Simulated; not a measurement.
# From HSE06 to G0W0: GaCuSe2 (I-42d)

How far does one-shot GW move the HSE06 gap of GaCuSe2 (I-42d)?

Main program and level: unnamed code; HSE06, then G0W0 on it, plane waves, PAW.

**What was measured.**

- Gap 1.7 eV: thermal gap from Hall coefficient in intrinsic region, perpendicular to c; temperature-dependent Hall effect; bulk crystal (n-type Bridgman-grown single crystal) (“Growth and anisotropy of transport properties of CuGaSe2 single crystals”, 2018, pmc:6251020).

- Gap 1.72 eV: thermal gap from intrinsic conductivity perpendicular to c, 380-530 K; temperature-dependent electrical conductivity; bulk crystal (n-type Bridgman-grown single crystal) (“Growth and anisotropy of transport properties of CuGaSe2 single crystals”, 2018, pmc:6251020).

In doubt: masses and optical values from hybrid runs of this build are listed as unsure (step 3), which bears on the screening that GW takes from such a start; one-shot GW on d or f shells is unsure (step 3), so the values of those runs are not to be relied on.

**1. Starting point**

The structure is tetragonal, space group I-42d (No. 122). The conventional cell has a = 5.619 Å, b = 5.619 Å, c = 11.026 Å, α = 90.00°, β = 90.00°, γ = 90.00°. Ga has 4 Se at 2.42 Å nearest. Nearest to Cu lie 4 Se at 2.42 Å. Se has 2 Ga at 2.42 Å and 2 Cu at 2.42 Å nearest. Farther neighbours and most contacts between anions are not listed.

The cell and positions come from the Crystallography Open Database and are kept as given unless a step says otherwise.

**2. The starting point: HSE06**

The screened hybrid is the usual rung above semilocal functionals: a quarter of exact exchange, cut off beyond a few ångström.

This step: DFT, HSE06, plane waves, PAW; PAW set soft_1.

File input.yaml:

```yaml
crystal:
  lattice:
    - [-2.80955, 2.80955, 5.513]
    - [2.80955, -2.80955, 5.513]
    - [2.80955, 2.80955, -5.513]
  atoms:
    - { symbol: Ga, position: [0.5, 0.5, 0.0] }
    - { symbol: Ga, position: [0.25, 0.75, 0.5] }
    - { symbol: Cu, position: [0.0, 0.0, 0.0] }
    - { symbol: Cu, position: [0.75, 0.25, 0.5] }
    - { symbol: Se, position: [0.375, 0.37562, 0.50062] }
    - { symbol: Se, position: [0.62438, 0.125, 0.99938] }
    - { symbol: Se, position: [0.875, 0.87438, 0.49938] }
    - { symbol: Se, position: [0.12562, 0.625, 0.00062] }
kpoints:
  mp_grid: { grid: [4, 4, 4] }
  band_path:
    path:
      - [0.0, 0.0, 0.0]
      - [0.0, 0.0, 0.5]
      - [0.25, 0.25, 0.25]
      - [0.0, 0.5, 0.0]
      - [0.5, 0.5, -0.5]
      - [0.31492883, 0.68507117, -0.31492883]
      - [-0.31492883, 0.31492883, 0.31492883]
      - [-0.12985765, 0.12985765, 0.5]
    npoints: 1
hamiltonian:
  xc: hse06
  pseudopotentials: { kind: paw, paw: { folder: soft_1 } }
scf:
  occupations: { method: fixed }
  n_extra_bands: 6
output:
  eigenvalues: true
```

Command:

```console
> dft run input.yaml --threads 24 --pin off --max-ram 110592MiB --backend cuda --events-out ev --progress --plain --runs-dir out --devices 1 --max-vram 157GiB
```

Numbers of over 12 decimals in the logs are rounded to 6 here.

The log of the run:

```text
scf.n_extra_bands = 6 over 64 filled bands (N_el = 128.0): the run solves 70 bands
GPUs: using 1 of 1 available (devices: 1).
Engine: dft, aarch64-unknown-linux-gnu
Pseudopotentials: kind: paw
Pseudopotential: Ga, paw, valence charge 13, recommended cutoff 420 eV (normal), soft_1/Ga.paw
Pseudopotential: Cu, paw, valence charge 19, recommended cutoff 420 eV (normal), soft_1/Cu.paw
Pseudopotential: Se, paw, valence charge 16, recommended cutoff 420 eV (normal), soft_1/Se.paw
Functional definition: HSE06
  parameter a = 0.25
  parameter omega = 0.11/bohr
  exchange = pbe_x - a*pbe_x_sr(omega) + a*exact_x_sr(omega)
  correlation = pbe_c
davidson cushion auto → on  (no smearing: the cushion is to keep the highest requested band from converging to the state above it; pin scf.eigensolver.cushion to override)
[...]
Crystal: 8 atoms, lattice volume = 174.069 Å³
Basis set: ecut = 420 eV, 3451 PW (Γ)
Bands: 70, of which v1, the nominal top of the filled ones, is band 64 counted from 1 (63 counted from 0)
Symmetry: 8 space group operations
Space group: I-42d (ITA 122), of the structure as read, at distance tolerance 5.6e-5 Å
k-points: 13 of 64 (time reversal used)
Non-local potential: Ga, projectors of the file, l = 0: 2, l = 1: 2, l = 2: 3, l = 3: 1
Non-local potential: Cu, projectors of the file, l = 0: 3, l = 1: 2, l = 2: 3, l = 3: 1
Non-local potential: Se, projectors of the file, l = 0: 2, l = 1: 2, l = 2: 3, l = 3: 1
PAW form: soft (Blöchl's): semilocal exchange-correlation on the pseudo side does not see the compensation charge
PAW frozen core: Ga, regenerated for the run's functional, and the local potential with it (the file was generated under x = pbe(κ = 0.804, μ = 0.219515), c = pbe(β = 0.066725))
PAW frozen core: Cu, regenerated for the run's functional, and the local potential with it (the file was generated under x = pbe(κ = 0.804, μ = 0.219515), c = pbe(β = 0.066725))
PAW frozen core: Se, regenerated for the run's functional, and the local potential with it (the file was generated under x = pbe(κ = 0.804, μ = 0.219515), c = pbe(β = 0.066725))
PAW one-centre angular grid: Ga, 590 points (default); XC on 64 Gauss nodes
PAW one-centre angular grid: Cu, 590 points (default); XC on 64 Gauss nodes
PAW one-centre angular grid: Se, 590 points (default); XC on 64 Gauss nodes
Initial density: superposition of atomic densities (chi_scale 0.1, normalization cell, long waves kept (reshape's long-wave potential 0.00 eV rms))
Initial wavefunctions: pseudopotential atomic-orbital guess
[...]
Functional: x = pbe(κ = 0.804, μ = 0.219515), c = pbe(β = 0.066725), warm-up for x = pbe(κ = 0.804, μ = 0.219515) + 0.25 (exact − pbe) at short range (hse, ω = 0.207870 Å⁻¹), c = pbe(β = 0.066725); HSE06 as pw.x's `hse` composes it (authors' and Libxc's form: `xc: wpbeh`)
SCF iter   1: F=—  HF=-42697.113433 eV  |F-HF|=—  |Δ(HF+E_count)|=         —  Δρ=6.08e-2  dr2=4.44e0  ethr=1.00e-1  ⟨swp⟩=5.3  Hψ=2376  notcnv=0
preconditioner: auto → none  [insulator: Δε(μ)=0.537 eV  Ē_g=11.438 eV  n_scr=60 (ndim 8)  ℏωp=23.9 eV  f_vac=0.054]
SCF iter   2: F=—  HF=-42698.271895 eV  |F-HF|=—  |Δ(HF+E_count)|=    1.16e0  Δρ=1.15e-1  dr2=1.59e1  ethr=3.47e-3  ⟨swp⟩=4.5  Hψ=2849  notcnv=0  defer=1
[...]
SCF iter   9: F=-42696.505075 eV  HF=-42696.505077 eV  |F-HF|=1.33e-6  |Δ(HF+E_count)|=   3.16e-6  Δρ=3.79e-5  dr2=1.48e-6  ethr=3.82e-8  ⟨swp⟩=4.0  Hψ=2324  notcnv=0
SCF 1 stopped early in 9 iterations: F = -42696.505075 eV  dr2 = 1.48e-6
  greatest PAW one-centre occupation: 1.000 electrons in one spin orbital (limit 2), on the Se atom at site 7 (counted from 0), in its partial waves of l = 2
[...]
Exchange kernel: α = 0.2500, screened, ω = 0.2079 Å⁻¹, Wigner–Seitz truncation, v(0) = 1046.6472 eV·Å³, q-mesh 4×4×4, nearest image of the exchange supercell L = 22.48 Å, pair-density grid 24×24×24, without the augmentation charges, whose exchange is taken in its separable form by FFT convolution over the k-point mesh (sized by the pseudopotential files, 40×40×30 at the most), smooth part of the exact exchange by density-matrix convolution in up to 5.96 GiB of GPU memory as planned if the GPU has room (build and FFT work areas not counted)
Frozen-core exchange: fock
SCF iter   1: F=—  HF=-42702.550832 eV  |F-HF|=—  |Δ(HF+E_count)|=         —  Δρ=3.28e-2  dr2=1.30e0  ethr=1.16e-8  ⟨swp⟩=10.5  Hψ=5987  notcnv=0
preconditioner: auto → none  [insulator: Δε(μ)=1.617 eV  Ē_g=13.116 eV  n_scr=60 (ndim 8)  ℏωp=23.9 eV  f_vac=0.126]
SCF iter   2: F=—  HF=-42702.326633 eV  |F-HF|=—  |Δ(HF+E_count)|=   2.24e-1  Δρ=1.55e-2  dr2=4.13e-1  ethr=1.16e-8  ⟨swp⟩=6.8  Hψ=4774  notcnv=0  defer=1
[...]
SCF iter   9: F=-42702.325570 eV  HF=-42702.325571 eV  |F-HF|=2.36e-7  |Δ(HF+E_count)|=   2.25e-5  Δρ=7.94e-6  dr2=1.44e-5  ethr=1.16e-8  ⟨swp⟩=4.0  Hψ=2575  notcnv=0
SCF 2 stopped early in 9 iterations: F = -42702.325570 eV  dr2 = 1.44e-5
  greatest PAW one-centre occupation: 1.000 electrons in one spin orbital (limit 2), on the Cu atom at site 3 (counted from 0), in its partial waves of l = 0
hybrid outer 1: dexx = +6.640e-2 eV, tail = 6.81e-4 eV
[...]
Exchange kernel: α = 0.2500, screened, ω = 0.2079 Å⁻¹, Wigner–Seitz truncation, v(0) = 1046.6472 eV·Å³, q-mesh 4×4×4, nearest image of the exchange supercell L = 22.48 Å, pair-density grid 24×24×24, without the augmentation charges, whose exchange is taken in its separable form by FFT convolution over the k-point mesh (sized by the pseudopotential files, 40×40×30 at the most), smooth part of the exact exchange by density-matrix convolution in up to 5.96 GiB of GPU memory as planned if the GPU has room (build and FFT work areas not counted)
Frozen-core exchange: fock
SCF iter   1: F=—  HF=-42702.324662 eV  |F-HF|=—  |Δ(HF+E_count)|=         —  Δρ=1.90e-4  dr2=4.99e-5  ethr=2.66e-6  ⟨swp⟩=3.5  Hψ=2107  notcnv=0
[...]
iter 2 solved again at ethr=8.34e-10 eV; its pass at ethr=3.24e-8 eV (dr2=1.07e-6 eV) is discarded
SCF iter   2: F=—  HF=-42702.324661 eV  |F-HF|=—  |Δ(HF+E_count)|=   1.49e-6  Δρ=3.79e-5  dr2=2.11e-6  ethr=8.34e-10  ⟨swp⟩=2.7  Hψ=5043  notcnv=0
SCF iter   3: F=—  HF=-42702.324668 eV  |F-HF|=—  |Δ(HF+E_count)|=   7.14e-6  Δρ=2.88e-5  dr2=1.00e-6  ethr=8.32e-10  ⟨swp⟩=4.8  Hψ=2867  notcnv=0
SCF iter   4: F=-42702.324668 eV  HF=-42702.324668 eV  |F-HF|=6.09e-9  |Δ(HF+E_count)|=   2.30e-7  Δρ=6.58e-6  dr2=5.47e-8  ethr=7.24e-10  ⟨swp⟩=3.0  Hψ=2317  notcnv=0
SCF 3 converged in 4 iterations: F = -42702.324668 eV  dr2 = 5.47e-8
hybrid outer 2: dexx = +6.537e-6 eV, tail = 4.43e-7 eV, Δε = 6.14e-3 eV (about 2.52e-4 eV left of the loop's levels)
[...]
NSCF: frozen V_eff on 8 k-points
hybrid SCF converged: 2 outer / 13 inner (+9 warm-up), last move |dexx| = 6.54e-6 eV, tail = 4.43e-7 eV
Stability not checked: this state was not tested for a lower state beside it, because the functional holds exact exchange (a hybrid, or Hartree-Fock), whose exchange loop this test does not read (fock_operator; see scf.lower_state_search)
Free energy (F): -42702.324666 eV
Frozen-core exchange: fock
Harris-Foulkes:  -42702.324666 eV  (|F-HF|=6.09e-9)
Internal energy: -42702.324666 eV  (E = F + TS)
E sigma→0 (E₀):  -42702.324666 eV
Fermi energy:    7.764713 eV
--- Per-component energies (eV) ---
  E_band       = -3024.635789
  E_kinetic    = 1183.924575
  E_local      = -25733.093366  (includes V_loc(G=0)·N_el)
  E_nonlocal   = 216.632010
  E_hartree    = 12740.262087
  E_xc         = -485.981263
  E_vxc        = -519.012770  (∫ρ·V_xc dr)
  E_exx        = -588.653355  (= α·E_x^exact, valence–valence)
  E_paw        = -15694.800316  (= ΣΔE_a)
  E_vpaw       = -2476.306825  (= ΣTr[D̂ρ^β])
  E_aug_tail   = 0.000059  (compensation charges beyond the density's cutoff)
  E_ewald      = -14336.105182
  E_core_change = -4.509914  (= ΣΔE_core)
  E_smearing   = -0.000000  (= −TS)
  E_closure    = 0.000000  (closes the sum)
  Σ components = -42702.324666   (vs F -42702.324666, Δ=0.00e0)
--- Band table (eV; the first three rows and the last of 13) ---
  k-point 0: bands = ["-109.0167", "-109.0167", "-64.8747", "-64.8744", "-64.8557", "-64.8557", "-64.8554", "-64.8554", "-43.7769", "-43.7769", "-43.7769", "-43.7769", "-43.7769", "-43.7768", "-43.7766", "-43.7766", "-43.7156", "-43.7156", "-43.7155", "-43.7155", "-43.6837", "-43.6836", "-43.6835", "-43.6835", "-43.6722", "-43.6721", "-43.6721", "-43.6721", "-10.1991", "-10.1977", "-10.1977", "-10.1047", "-10.0903",  [...]
  k-point 1: bands = ["-109.0167", "-109.0166", "-64.8747", "-64.8745", "-64.8557", "-64.8557", "-64.8555", "-64.8555", "-43.7769", "-43.7769", "-43.7769", "-43.7769", "-43.7768", "-43.7768", "-43.7767", "-43.7767", "-43.7156", "-43.7156", "-43.7155", "-43.7155", "-43.6837", "-43.6836", "-43.6835", "-43.6835", "-43.6722", "-43.6721", "-43.6721", "-43.6721", "-10.2022", "-10.2022", "-10.1845", "-10.1112", "-10.1016",  [...]
  k-point 2: bands = ["-109.0166", "-109.0166", "-64.8746", "-64.8746", "-64.8556", "-64.8556", "-64.8556", "-64.8556", "-43.7769", "-43.7769", "-43.7768", "-43.7768", "-43.7768", "-43.7768", "-43.7767", "-43.7767", "-43.7156", "-43.7156", "-43.7155", "-43.7155", "-43.6836", "-43.6836", "-43.6836", "-43.6836", "-43.6721", "-43.6721", "-43.6721", "-43.6721", "-10.2054", "-10.2054", "-10.1504", "-10.1504", "-10.0983",  [...]
  k-point 12: bands = ["-109.0166", "-109.0166", "-64.8746", "-64.8746", "-64.8556", "-64.8556", "-64.8555", "-64.8555", "-43.7770", "-43.7770", "-43.7768", "-43.7768", "-43.7768", "-43.7768", "-43.7766", "-43.7766", "-43.7156", "-43.7156", "-43.7155", "-43.7155", "-43.6837", "-43.6837", "-43.6835", "-43.6835", "-43.6721", "-43.6721", "-43.6721", "-43.6721", "-10.2021", "-10.2021", "-10.1579", "-10.1579", "-10.0833", [...]
```

Wall time 9.7 s (1 × NVIDIA GB200 with 24 threads of Arm Neoverse V2, shared host); peak memory 1.9 GiB; 1.8 min of CPU time.

Numbers from this step:

* gap: 1.430 eV
* valence top at: Γ
* conduction bottom at: Γ
* least direct gap: 1.430 eV
* exact-exchange fraction: 0.25

The gap is direct, at Γ.

**3. G0W0 on the 4×4×4 mesh**

Now the one-shot GW correction: screening in the RPA, then the self-energy of the levels asked for. This step takes PAW set soft_1 files.

This step: G0W0 on HSE06, plane waves, PAW; PAW set soft_1.

input.yaml, the sections that differ from step 2:

```yaml
kpoints:
  mp_grid: { grid: [4, 4, 4] }
scf:
  occupations: { method: fixed }
gw:
  n_empty_bands: 443
  ecut_chi: 108
  qp_bands: [v2, c2]
  qp_kpoints: band_edges
  screening: { model: contour_deformation }
# crystal, hamiltonian: as in step 2
# output: removed
```

The log of the run:

```text
GPUs: using 1 of 1 available (devices: 1).
[...]
Crystal: 8 atoms, lattice volume = 174.069 Å³
Basis set: ecut = 420 eV, 3451 PW (Γ)
Bands: 77, of which v1, the nominal top of the filled ones, is band 64 counted from 1 (63 counted from 0)
[... 1 set-up line as in the run before ...]
[...]
k-points: 13 of 64 (time reversal used)
[...]
SCF iter   1: F=—  HF=-42697.428127 eV  |F-HF|=—  |Δ(HF+E_count)|=         —  Δρ=5.95e-2  dr2=4.34e0  ethr=1.00e-1  ⟨swp⟩=7.3  Hψ=2869  notcnv=0
[...]
SCF iter   2: F=—  HF=-42698.026249 eV  |F-HF|=—  |Δ(HF+E_count)|=   5.98e-1  Δρ=1.06e-1  dr2=1.33e1  ethr=3.39e-3  ⟨swp⟩=4.4  Hψ=3048  notcnv=0  defer=2
[...]
SCF iter   9: F=-42696.505076 eV  HF=-42696.505076 eV  |F-HF|=1.41e-7  |Δ(HF+E_count)|=   1.05e-6  Δρ=1.60e-5  dr2=2.02e-7  ethr=6.32e-9  ⟨swp⟩=4.0  Hψ=3007  notcnv=0
SCF 1 stopped early in 9 iterations: F = -42696.505076 eV  dr2 = 2.02e-7
[...]
hybrid outer 1: dexx = +5.785e-2 eV, tail = 5.51e-4 eV
[...]
SCF 3 converged in 4 iterations: F = -42702.324666 eV  dr2 = 2.69e-8
[...]
guard bands above this table: 7 of the run's 77 bands. The solve was not asked for them (output.publish_guard_bands: true or output.eigenvalues: true publishes all)
--- G₀W₀: contour deformation, 7 samples at zero and on the imaginary axis and 2 off it, 64 q-points, 443 empty bands' worth ---
  eigenvalues of the whole cell's RPA ε∞ on this k-mesh (on a slab, of 1 + 4πα/V) = 6.9529, 6.9529, 7.1125; static W/v taken at q = 0 is 0.142827
  bands read: the sum over 507 bands ends inside a degenerate multiplet in 4 slots, whose members it reads at an even weight; the widest, k=2: bands 507 to 508 (counted from 1) at 1/2 each
  gw.qp_kpoints: band_edges: 8 of 13 stored k-points solved, in 1 pass; an edge of the gap read off the rows below is read off those points alone
    valence top: of the k-points left out ik 8 came nearest to being solved in a further pass, in band 63 (counted from 1, as in the quasiparticle table): it holds the edge there only if its correction is more favourable than any solved in that band by at least 0.440 eV; those differ by 0.146 eV
    conduction bottom: of the k-points left out ik 7 came nearest to being solved in a further pass, in band 66 (counted from 1, as in the quasiparticle table): it holds the edge there only if its correction is more favourable than any solved in that band by at least 1.131 eV; those differ by 0.206 eV
    ik  band        ε_KS         Σx   Σc(E_QP)       V_xc       Z   E_QP_lin       E_QP  E_QP is
     0    63      7.6456   -28.3420     3.3910   -25.1310  0.7634     7.8251     7.8256  root
     0    64      7.7647   -28.7080     3.4718   -25.4310  0.7625     7.9589     7.9595  root
     0    65      9.1944   -10.4137    -3.5000   -14.1127  0.8084     9.3939     9.3934  root
     0    66     10.6384    -8.4778    -3.3022   -11.8101  0.8095    10.6686    10.6686  root
     1    63      6.9973   -30.5240     4.3150   -26.4889  0.7449     7.2758     7.2772  root
     1    64      7.4577   -28.4887     3.5591   -25.1146  0.7601     7.6422     7.6427  root
     1    65     10.5934   -11.4038    -3.5471   -15.1953  0.7959    10.8388    10.8379  root
     1    66     11.0741   -10.3508    -3.4641   -13.9834  0.7991    11.2430    11.2426  root
     2    63      7.1619   -29.5553     4.0250   -25.7590  0.7518     7.3896     7.3906  root
     2    64      7.1619   -29.5553     4.0250   -25.7590  0.7518     7.3896     7.3906  root
     2    65     10.0806   -10.6186    -3.4798   -14.3179  0.8028    10.3009    10.3002  root
     2    66     10.0806   -10.6186    -3.4798   -14.3179  0.8028    10.3009    10.3002  root
     3    63      7.0861   -28.8288     3.7784   -25.2607  0.7542     7.2957     7.2964  root
     3    64      7.4902   -28.8533     3.6531   -25.4041  0.7584     7.6935     7.6941  root
     3    65     10.4820   -11.7061    -3.4489   -15.3956  0.7971    10.7234    10.7226  root
     3    66     11.4447   -10.7837    -3.5802   -14.5641  0.7938    11.6456    11.6449  root
     6    63      7.2271   -29.3048     3.8506   -25.6740  0.7546     7.4461     7.4469  root
     6    64      7.2770   -29.1548     3.8302   -25.5408  0.7548     7.4924     7.4932  root
     6    65     10.2582   -10.4565    -3.5591   -14.2280  0.8017    10.4711    10.4705  root
     6    66     10.9753   -10.7623    -3.4652   -14.4219  0.7976    11.1703    11.1697  root
     9    63      6.5006   -31.5340     4.6913   -27.1691  0.7356     6.8248     6.8269  root
     9    64      7.2694   -28.9954     3.7757   -25.4298  0.7556     7.4788     7.4795  root
     9    65     10.7911   -11.3563    -3.4334   -15.0202  0.7960    11.0224    11.0216  root
     9    66     10.9817   -10.4555    -3.4892   -14.1228  0.7983    11.1604    11.1599  root
    11    63      6.7213   -30.4996     4.3701   -26.4134  0.7422     7.0038     7.0053  root
    11    64      6.7213   -30.4996     4.3701   -26.4134  0.7422     7.0038     7.0053  root
    11    65     10.8071   -11.1311    -3.5442   -14.9061  0.7963    11.0388    11.0380  root
    11    66     10.8071   -11.1311    -3.5442   -14.9061  0.7963    11.0388    11.0380  root
    12    63      6.6506   -31.0519     4.5753   -26.7737  0.7396     6.9459     6.9476  root
    12    64      6.6506   -31.0519     4.5753   -26.7737  0.7396     6.9459     6.9476  root
    12    65     10.6760   -11.7905    -3.2294   -15.2562  0.7969    10.9132    10.9124  root
    12    66     10.6760   -11.7905    -3.2294   -15.2562  0.7969    10.9132    10.9124  root
```

Elapsed: 39 s, on 1 × NVIDIA GB200 with 24 threads; peak memory 3.2 GiB.

This step gave:

- bands summed: 507
- RPA ε∞ on this mesh (eigenvalues): 6.953, 6.953, 7.112
- plane waves in the screening matrix: 445
- q-points in the mesh: 64
- G0W0 gap on the mesh: 1.434 eV
- k of the valence top: 0, 0, 0
- k of the conduction bottom: 0, 0, 0
- starting gap on the mesh: 1.430 eV
- Z at the valence top: 0.7625
- Z at the conduction bottom: 0.8084
- least direct G0W0 gap on the computed points: 1.434 eV

The gap on the mesh goes from 1.43 eV to 1.43 eV, a correction of +0.004 eV. Between the two edge states, bare exchange in place of the xc potential would open the gap by 6.98 eV, and correlation takes back 6.97 eV.

Limits: finite bands, cutoff and mesh; d shell near the gap, gap tends to lie low; no spin-orbit coupling. v1 is the top filled band, c1 the lowest empty one. Levels before and after the correction, in eV, zero at the valence-band top of each column:

```csv
,conduction bottom,valence top
HSE06,1.43,0.00
G0W0,1.43,0.00
```

```csv
,level,occupation,energy (eV)
HSE06,Γ v2,2,-0.119
HSE06,Γ v1,2,0.000
HSE06,Γ c1,0,1.430
HSE06,Γ c2,0,2.874
G0W0,Γ v2,2,-0.134
G0W0,Γ v1,2,0.000
G0W0,Γ c1,0,1.434
G0W0,Γ c2,0,2.709
```

How the two edges are built up, in eV (the quasiparticle level is the starting level plus Σx plus Σc less Vxc):

```csv
run,edge,start,Σx,Σc,Vxc,Z,QP
G0W0,valence top,7.76,-28.71,3.47,-25.43,0.76,7.96
G0W0,conduction bottom,9.19,-10.41,-3.50,-14.11,0.81,9.39
```

For a hybrid start, Vxc holds its share of exact exchange.

**4. Results**

| Item | Value |
| --- | --- |
| HSE06 gap | 1.43 eV, direct |
| G0W0 gap on the mesh | 1.43 eV, from k = Γ to k = Γ |
| GW settings | 4×4×4 mesh, 443 empty bands, screening to 108 eV, PAW set soft_1 files |
| known limits | not at the basis limit; d shell near the gap, gap tends to lie low; no spin-orbit coupling |

In words: G0W0 changes the gap by +0.004 eV, from 1.43 eV to 1.43 eV on the mesh: the valence edge shifts by +0.19 eV and the conduction edge by +0.20 eV on the run's own scale. Z is 0.76 and 0.81 at the edges, as usual for well-defined quasiparticles. The GW step took 39 s, about 4.1 times the 9.7 s of the HSE06 step. Bands and cutoff are finite, so the gap is not at the basis limit. The miss can reach some tenths of an eV and take either sign; the mesh is an error of its own. Against experiment, by G0W0@HSE06: the gap of 1.43 eV lies −0.27 eV from the measured 1.7 eV (transport, 2018); the gap of 1.43 eV lies −0.29 eV from the measured 1.72 eV (transport, 2018). The calculation has static nuclei and no excitons; a measured gap holds zero-point and thermal motion, which mostly lowers it. A d shell, filled or nearly so, lies near the gap. One-shot GW converges very slowly in bands there, not always from below, and on a semilocal start the gap tends to come out low; starts rich in exact exchange can overshoot instead. The many-body steps are scalar-relativistic: spin-orbit coupling is not in them.

[Paths, hosts, dates, memory and timing lines, banners, echoed tables and standing remarks are left out of the program output.]

[Logs are printed without paths, hosts, clocks, repeated set-up lines and the standing remarks that a program may print on its own settings, such as how far it seeks lower states.]

[Runs of the session that timed out or met a known fault of the program may be left out.]

[Cells called generated may have been cut or substituted from an entry of the Crystallography Open Database or the Materials Project.]

[Hosts, paths, dates, database ids (printed as entryN), source tags and the programs' standing remarks are cut or masked in the printed files.]
